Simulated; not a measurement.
# Phonons of Sb (R-3m, 2 atoms in the cell) against volume

Aim: how do the optical modes of Sb (R-3m, 2 atoms in the cell) move with volume?

Program: an electronic-structure code. Level of theory: DFT LDA, scalar-relativistic, plane waves, PAW; PAW set soft_1. Results are calculated unless marked as measured.

Experimental background.

“Effect of pressure on the Raman modes of antimony” (2006, arxiv:cond-mat/0608676) quotes from earlier work for Sb, A7 (Sb-I) (quoted from earlier work, 4 K): lattice constant a (a, hexagonal cell) 4.3007 Å.

“Two-dimensional antimonene single crystals grown by van der Waals epitaxy” (2016, pmc:5116078) reports for Sb, rhombohedral beta-phase (grey arsenic type), by Raman spectroscopy, 532 nm excitation, Lorentz fit (bulk-thickness antimony): Raman mode (Eg, in-plane) 110.7 cm⁻¹; Raman mode (A1g, out-of-plane) 149.2 cm⁻¹.

Most raw output is cut from this account.

## (1) Set-up

Symmetry: R-3m, No. 166, trigonal system. Conventional cell: a = 4.308 Å, b = 4.308 Å, c = 11.274 Å, α = 90.00°, β = 90.00°, γ = 120.00°. Nearest to Sb lie 3 Sb at 2.91 Å.

## (2) Relaxation

The cell and atoms are relaxed, since residual forces and stress would shift the frequencies.

File input.yaml:

```yaml
crystal:
  lattice:
    - [2.1542, 1.2437279499, 3.758]
    - [-2.1542, 1.2437279499, 3.758]
    - [0.0, -2.4874558998, 3.758]
  atoms:
    - { symbol: Sb, position: [0.23349, 0.23349, 0.23349] }
    - { symbol: Sb, position: [0.76651, 0.76651, 0.76651] }
kpoints:
  mp_grid: { grid: [12, 12, 12] }
hamiltonian:
  xc: lda
  pseudopotentials: { kind: paw, paw: { folder: soft_1 }, xc_functional: pbe }
scf:
  occupations: { method: gaussian, width: 0.1 }
output:
  forces: true
  stress: true
  eigenvalues: true
  write_density: true
  write_potential: true
  elf: true
  volumetric_format: npy
relax:
  adjacent_minimum: "off"
  f_tol: 0.005
  max_steps: 80
  cell: { stress_tol: 0.05 }
```

Started as:

```console
dft run input.yaml --threads 4 --pin off --max-ram 10240MiB --backend cpu --events-out ev --progress --plain --runs-dir out
```

It took 14 s on 4 threads of Intel Xeon Platinum 8375C at 2.90GHz (Ice Lake), shared host; peak memory 0.55 GiB.

The steps of the relaxation:

```
step  energy less that of the first step (eV)  largest force component (eV/Å)  pressure (GPa)  volume (Å³)
   1                                   0.0000                          0.0471           -1.17        60.41
   2                                  -0.0076                          0.0829            0.68        58.08
   3                                  -0.0102                          0.0280            0.09        58.46
   4                                  -0.0103                          0.0457           -0.08        58.35
   5                                  -0.0106                          0.0065            0.01        58.35
   6                                  -0.0106                          0.0006            0.01        58.37
  7*                                  -0.0103                          0.0007            0.00        58.37
```

Relaxation steps marked * repeat the geometry before them on a plane-wave basis chosen anew for their cell, so energy and pressure can jump there.

The run keeps the 12 symmetry operations that it works with, so distortions that break them were not tested.

```
conventional cell, symmetrised  before   after  change
                         a (Å)   4.308   4.294  -0.3 %
                         b (Å)   4.308   4.294  -0.3 %
                         c (Å)  11.274  10.963  -2.8 %
              volume (Å³/atom)   30.21   29.18  -3.4 %
```

The atoms that moved most (Å, as changes of fractional coordinates times the final cell):

```csv
atom,dx,dy,dz,length
Sb1,0.000,0.000,0.026,0.026
Sb2,0.000,0.000,-0.026,0.026
```

Final coordinates:

```cif
data_structure
_symmetry_space_group_name_H-M 'P 1'
_symmetry_Int_Tables_number 1
_cell_length_a 4.4162
_cell_length_b 4.4162
_cell_length_c 4.4162
_cell_angle_alpha 58.185
_cell_angle_beta 58.185
_cell_angle_gamma 58.185
_cell_volume 58.37
loop_
_atom_site_label
_atom_site_type_symbol
_atom_site_fract_x
_atom_site_fract_y
_atom_site_fract_z
_atom_site_occupancy
Sb1 Sb 0.23587 0.23587 0.23587 1
Sb2 Sb 0.76413 0.76413 0.76413 1
```

This step gave:

```yaml
pressure: 0.002929 GPa
volume_per_atom: 29.18 Å³
gap_on_the_k_mesh: 0 eV
```

Valence density in the ac plane of the conventional cell at fractional y = 0.000, with atoms of Sb within 0.2 Å of it. It is the smooth field of the valence electrons, not physical close to the nuclei.

Values in e/Å³, 24 rows by 14 columns, each cell a mean:
```
 0  0  0  0  0  0  0  0  0  0  0  0  0  0
 0  0  0  0  0  0  0  0  0  0  0  0  0  0
 0  0  0  0  0  0  0  0  0  0  0  0  0  0
 1  1  0  0  0  0  0  0  0  0  0  0  0  1
 7  4  1  0  0  0  0  0  0  0  0  1  2  6
14  8  3  1  0  0  0  0  0  0  0  1  5 11
 7  4  1  0  0  0  0  0  0  0  0  1  2  6
 1  1  0  0  0  0  0  0  0  0  0  0  0  1
 0  0  0  0  0  0  0  0  0  0  0  0  0  0
 0  0  0  0  0  0  0  0  0  0  0  0  0  0
 0  0  0  0  0  0  0  0  0  0  0  0  0  0
 0  0  0  0  0  0  0  0  0  0  0  0  0  0
 0  0  0  0  0  0  0  0  0  0  0  0  0  0
 0  0  0  0  0  0  0  0  0  0  0  0  0  0
 0  0  0  0  0  0  0  0  0  0  0  0  0  0
 0  0  0  0  0  0  0  0  0  0  0  0  0  0
 2  1  1  0  0  0  0  0  0  0  0  0  1  2
10  6  2  1  0  0  0  0  0  0  0  1  3  8
13  8  2  1  0  0  0  0  0  0  0  1  4 11
 4  2  1  0  0  0  0  0  0  0  0  1  1  3
 0  0  0  0  0  0  0  0  0  0  0  0  0  0
 0  0  0  0  0  0  0  0  0  0  0  0  0  0
 0  0  0  0  0  0  0  0  0  0  0  0  0  0
 0  0  0  0  0  0  0  0  0  0  0  0  0  0
```
Columns run along a (4.3 Å), rows up along c (11.0 Å), edges of the conventional cell, whose origin can differ from the input's. Atoms in or near the plane, at fractional coordinates: Sb at (0.00, 0.24), Sb at (0.00, 0.76).

ELF in the ac plane of the conventional cell at fractional y = 0.000, with atoms of Sb within 0.2 Å of it. It is the smooth field of the valence electrons, not physical close to the nuclei.

Values, 24 rows by 14 columns, each cell a mean:
```
0.04 0.05 0.08 0.14 0.24 0.34 0.40 0.41 0.38 0.30 0.19 0.11 0.06 0.05
0.17 0.17 0.19 0.25 0.34 0.42 0.44 0.45 0.43 0.39 0.30 0.22 0.18 0.17
0.35 0.36 0.38 0.40 0.43 0.45 0.44 0.43 0.44 0.44 0.42 0.39 0.37 0.36
0.33 0.37 0.43 0.49 0.50 0.45 0.42 0.41 0.43 0.48 0.50 0.47 0.40 0.35
0.12 0.19 0.33 0.45 0.49 0.40 0.31 0.29 0.34 0.45 0.48 0.40 0.26 0.14
0.06 0.09 0.27 0.42 0.45 0.32 0.17 0.14 0.23 0.40 0.45 0.37 0.18 0.06
0.15 0.22 0.38 0.46 0.42 0.24 0.12 0.10 0.16 0.33 0.46 0.44 0.31 0.17
0.44 0.47 0.50 0.46 0.33 0.22 0.20 0.21 0.21 0.26 0.39 0.49 0.49 0.45
0.51 0.48 0.39 0.29 0.27 0.33 0.40 0.42 0.37 0.30 0.27 0.33 0.43 0.50
0.20 0.17 0.16 0.21 0.32 0.44 0.48 0.49 0.47 0.39 0.26 0.17 0.16 0.19
0.05 0.06 0.11 0.22 0.38 0.49 0.53 0.53 0.52 0.45 0.31 0.16 0.08 0.05
0.03 0.05 0.11 0.24 0.41 0.54 0.60 0.62 0.58 0.49 0.33 0.17 0.07 0.03
0.03 0.05 0.11 0.24 0.40 0.53 0.58 0.59 0.56 0.48 0.33 0.17 0.07 0.04
0.08 0.08 0.11 0.21 0.36 0.47 0.51 0.51 0.50 0.43 0.29 0.16 0.09 0.08
0.32 0.28 0.22 0.22 0.30 0.41 0.47 0.48 0.45 0.36 0.25 0.21 0.25 0.30
0.54 0.53 0.47 0.36 0.27 0.28 0.34 0.35 0.31 0.27 0.30 0.41 0.50 0.54
0.34 0.39 0.47 0.48 0.37 0.21 0.15 0.14 0.17 0.28 0.43 0.49 0.44 0.36
0.08 0.14 0.33 0.44 0.44 0.27 0.13 0.10 0.18 0.36 0.46 0.41 0.24 0.10
0.07 0.10 0.28 0.42 0.46 0.35 0.22 0.19 0.27 0.42 0.46 0.37 0.19 0.06
0.20 0.26 0.37 0.47 0.50 0.43 0.36 0.34 0.38 0.47 0.50 0.43 0.32 0.22
0.37 0.40 0.44 0.48 0.48 0.46 0.43 0.42 0.44 0.47 0.48 0.46 0.42 0.38
0.30 0.30 0.31 0.35 0.40 0.44 0.44 0.44 0.44 0.43 0.38 0.33 0.31 0.30
0.11 0.11 0.14 0.20 0.31 0.39 0.44 0.44 0.42 0.36 0.26 0.17 0.12 0.11
0.03 0.04 0.06 0.12 0.22 0.31 0.38 0.40 0.36 0.27 0.17 0.09 0.05 0.03
```
Columns run along a (4.3 Å), rows up along c (11.0 Å), edges of the conventional cell, whose origin can differ from the input's. Atoms in or near the plane, at fractional coordinates: Sb at (0.00, 0.24), Sb at (0.00, 0.76).

Electrostatic potential energy in the ac plane of the conventional cell at fractional y = 0.000, with atoms of Sb within 0.2 Å of it. With pseudopotentials it is smooth inside the atoms' cores, unlike the true potential.

Ten even steps from '_' (-30 eV) to '@' (14 eV), each cell a mean:
```
@@@@@@@@@@@@@@@@@@@@@@@@@@@@
@@@@@@@@@@%%%%%%%%@@@@@@@@@@
%%%%@@@@@@%%%%%%%%@@@@@@@@%%
--==##%%@@@@%%%%@@@@%%%%**==
____::**%%@@@@@@@@@@%%==..__
______++%%@@@@@@@@@@##::____
____::**%%@@@@@@@@@@%%==..__
==++##%%@@@@@@@@@@@@@@%%**==
%%@@@@@@@@@@@@@@@@@@@@@@@@@@
@@@@@@@@@@@@%%%%%%@@@@@@@@@@
@@@@@@@@@@%%%%%%%%@@@@@@@@@@
@@@@@@@@@@%%%%%%%%@@@@@@@@@@
@@@@@@@@@@%%%%%%%%@@@@@@@@@@
@@@@@@@@@@%%%%%%%%@@@@@@@@@@
@@@@@@@@@@@@%%%%%%@@@@@@@@@@
%%%%%%@@@@@@@@@@@@@@@@@@%%%%
..::++%%@@@@@@@@@@@@%%##==::
____..++%%@@@@@@@@@@##--____
____..++%%@@@@@@@@@@##--____
__..--##%%@@@@@@@@@@%%++::__
**##%%%%@@@@%%%%%%@@@@%%##**
@@@@@@@@@@%%%%%%%%@@@@@@@@@@
@@@@@@@@@@@@%%%%%%@@@@@@@@@@
@@@@@@@@@@@@@@@@@@@@@@@@@@@@
```
Columns run along a (4.3 Å; values clipped at the 3rd and 97th percentile), rows up along c (11.0 Å), edges of the conventional cell, whose origin can differ from the input's. Atoms in or near the plane, at fractional coordinates: Sb at (0.00, 0.24), Sb at (0.00, 0.76).

In this step the volume went from 30.21 to 29.18 Å³/atom.

## (3) Tight relaxation

Phonons need small forces and stress, so the relaxation is finished with tight tolerances on 12×12×12 k points.

input.yaml, the sections that differ from step 2:

```yaml
crystal:
  lattice:
    - [2.1472471415, 1.2397137152, 3.6544875581]
    - [-2.1472471415, 1.2397137152, 3.6544875581]
    - [0.0, -2.4794274303, 3.6544875581]
  atoms:
    - { symbol: Sb, position: [0.2358739069, 0.2358739069, 0.2358739069] }
    - { symbol: Sb, position: [0.7641260931, 0.7641260931, 0.7641260931] }
scf:
  occupations: { method: methfessel_paxton, width: 0.2 }
output:
  forces: true
  stress: true
  eigenvalues: true
relax:
  adjacent_minimum: "off"
  f_tol: 0.001
  max_steps: 60
  cell: { stress_tol: 0.01 }
# kpoints, hamiltonian: as in step 2
```

Run time: 7.5 s. Hardware: 4 threads; peak memory 0.54 GiB.

Little changed from the start: no atom moved by 0.005 Å and no cell edge by 0.1 %.

Numbers from this step:

```yaml
pressure: -8.60e-4 GPa
volume_per_atom: 29.20 Å³
```

The largest force component left is 0.32 meV/Å and the pressure is -0.001 GPa, within the tolerances set. The cell now holds 29.20 Å³/atom.

## (4) Modes at rest

Phonons follow from the second derivative of the energy, found here by linear response.

The modes at rest are the reference of the series.

input.yaml, the sections that differ from step 3:

```yaml
crystal:
  lattice:
    - [2.1477240466, 1.2399890565, 3.6543040131]
    - [-2.1477240466, 1.2399890565, 3.6543040131]
    - [0.0, -2.4799781129, 3.6543040131]
  atoms:
    - { symbol: Sb, position: [0.2358116615, 0.2358116615, 0.2358116615] }
    - { symbol: Sb, position: [0.7641883385, 0.7641883385, 0.7641883385] }
output:
  eigenvalues: true
phonons:
  method: dfpt
# kpoints, hamiltonian, scf: as in step 3
# relax: removed
```

Wall time 25 s (4 threads); peak memory 1.7 GiB; 92 s of CPU time.

Numbers from this step:

* sum-rule residual before enforcement: 3.34e-5 eV/Å²
* point group: -3m
* highest optical mode at the zone centre (no LO-TO term): 142.5 cm⁻¹
* lowest optical zone-centre mode: 91.14 cm⁻¹

Patterns of degenerate modes are one choice out of their space. Modes at Γ:

```
mode  frequency (cm⁻¹)  symmetry
   1               0.0  acoustic
   2               0.0  acoustic
   3               0.0  acoustic
   4              91.1        Eg
   5              91.1        Eg
   6             142.5       A1g
```

Displacements in mode 5 (91.1 cm⁻¹), the largest set to 1:
```
Sb1  0.00  1.00  0.00
Sb2  0.00 -1.00  0.00
```

Displacements in mode 6 (142.5 cm⁻¹), the largest set to 1:
```
Sb1  0.00  0.00  1.00
Sb2  0.00  0.00 -1.00
```

Before it was imposed, the acoustic sum rule was missed by 3.3e-5 eV/Å². Small misses are needed for a sound result but don't prove that mesh and cutoff are converged. The lowest optical mode is real, 91.1 cm⁻¹.

## (5) Relaxation of a member: 1.06 times the volume at rest

The cell is set to 1.06 times the volume at rest, and shape and atoms relax at that volume.

input.yaml, the sections that differ from step 4:

```yaml
crystal:
  lattice:
    - [2.1780377144, 1.2574906607, 3.7664890414]
    - [-2.1780377144, 1.2574906607, 3.7664890414]
    - [0.0, -2.5149813214, 3.7664890414]
  atoms:
    - { symbol: Sb, position: [0.2338093489, 0.2338093489, 0.2338093489] }
    - { symbol: Sb, position: [0.7661906511, 0.7661906511, 0.7661906511] }
output:
  forces: true
  stress: true
  eigenvalues: true
relax:
  adjacent_minimum: "off"
  f_tol: 0.001
  max_steps: 60
  cell: { stress_tol: 0.01, fix: [volume] }
# kpoints, hamiltonian, scf: as in step 4
# phonons: removed
```

Elapsed: 12 s, on 4 threads; peak memory 0.55 GiB; 44 s of CPU time.

Relaxation path:

```csv
step,energy less that of the first step (eV),largest force component (eV/Å),pressure (GPa),volume (Å³)
1,0.0000,0.0868,-2.58,61.90
2,-0.0008,0.0492,-2.21,61.90
3,-0.0012,0.0012,-2.27,61.90
4,-0.0013,0.0001,-2.24,61.90
5,-0.0013,0.0000,-2.24,61.90
6*,-0.0013,0.0000,-2.24,61.90
```

Relaxation steps marked * repeat the geometry before them on a plane-wave basis chosen anew for their cell, so energy and pressure can jump there.

Forces are held to the 12 operations that the run works with; a distortion that breaks them can't arise in this run.

```csv
"conventional cell, symmetrised",before,after,change
a (Å),4.356,4.342,-0.3 %
b (Å),4.356,4.342,-0.3 %
c (Å),11.299,11.371,+0.6 %
volume (Å³/atom),30.95,30.95,-0.0 %
```

The atoms that moved most (Å, as changes of fractional coordinates times the final cell):

| atom | dx | dy | dz | length |
| --- | --- | --- | --- | --- |
| Sb1 | 0.000 | 0.000 | -0.011 | 0.011 |
| Sb2 | 0.000 | 0.000 | 0.011 | 0.011 |

Final coordinates:

```xyz
2
Lattice="2.1712 1.2535 3.7903 -2.1712 1.2535 3.7903 0.0000 -2.5071 3.7903" Properties=species:S:1:pos:R:3 pbc="T T T"
Sb    0.0000    0.0000    2.6473
Sb    0.0000    0.0000    8.7236
```

Numbers from this step:

```
pressure        : -2.243 GPa
volume per atom : 30.95 Å³
```

The largest force component left is 0.0017 meV/Å, at a pressure of -2.24 GPa.

## (6) Zone-centre modes of the member: 1.06 times the volume at rest

The zone-centre modes follow for 1.06 times the volume at rest.

input.yaml, the sections that differ from step 5:

```yaml
crystal:
  lattice:
    - [2.1711841755, 1.2535337682, 3.7903050965]
    - [-2.1711841755, 1.2535337682, 3.7903050965]
    - [0.0, -2.5070675363, 3.7903050965]
  atoms:
    - { symbol: Sb, position: [0.2328148676, 0.2328148676, 0.2328148676] }
    - { symbol: Sb, position: [0.7671851324, 0.7671851324, 0.7671851324] }
output:
  eigenvalues: true
phonons:
  method: dfpt
# kpoints, hamiltonian, scf: as in step 5
# relax: removed
```

Elapsed: 25 s, on 4 threads; peak memory 1.7 GiB; 93 s of CPU time.

Numbers from this step:

```yaml
sum_rule_residual_before_enforcement: 3.02e-5 eV/Å²
highest_optical_mode_at_the_zone_centre_no_lo_to_term: 148.5 cm⁻¹
lowest_optical_zone_centre_mode: 105.9 cm⁻¹
```

Patterns of degenerate modes are one choice out of their space. Modes at Γ:

```csv
mode,frequency (cm⁻¹),symmetry
1,0.0,acoustic
2,0.0,acoustic
3,0.0,acoustic
4,105.9,Eg
5,105.9,Eg
6,148.5,A1g
```

Displacements in mode 4 (105.9 cm⁻¹), the largest set to 1:
```
Sb1  0.00  1.00  0.00
Sb2  0.00 -1.00  0.00
```

Displacements in mode 6 (148.5 cm⁻¹), the largest set to 1:
```
Sb1  0.00  0.00 -1.00
Sb2  0.00  0.00  1.00
```

The lowest optical mode is real, 106 cm⁻¹, and the highest lies at 148.5 cm⁻¹.

Between step 4 and this run (volume ratio 1.06) the value for the highest optical mode at the zone centre (no LO-TO term) moves from 143 cm⁻¹ to 148 cm⁻¹ (+4 %).

## (7) Relaxation of a member: 0.9 times the volume at rest

The cell is set to 0.9 times the volume at rest, and shape and atoms relax at that volume.

input.yaml, the sections that differ from step 6:

```yaml
crystal:
  lattice:
    - [2.0906797645, 1.2070545248, 3.4707961906]
    - [-2.0906797645, 1.2070545248, 3.4707961906]
    - [0.0, -2.4141090496, 3.4707961906]
  atoms:
    - { symbol: Sb, position: [0.2402011758, 0.2402011758, 0.2402011758] }
    - { symbol: Sb, position: [0.7597988242, 0.7597988242, 0.7597988242] }
output:
  forces: true
  stress: true
  eigenvalues: true
relax:
  adjacent_minimum: "off"
  f_tol: 0.001
  max_steps: 60
  cell: { stress_tol: 0.01, fix: [volume] }
# kpoints, hamiltonian, scf: as in step 6
# phonons: removed
```

Run time: 8.4 s. Hardware: 4 threads; peak memory 0.53 GiB.

(Part 1 of 2 ends here.)

[Logs are printed without paths, hosts, clocks, repeated set-up lines and the standing remarks that a program may print on its own settings, such as how far it seeks lower states.]

[Hosts, paths, dates, database ids (printed as entryN), source tags and the programs' standing remarks are cut or masked in the printed files.]
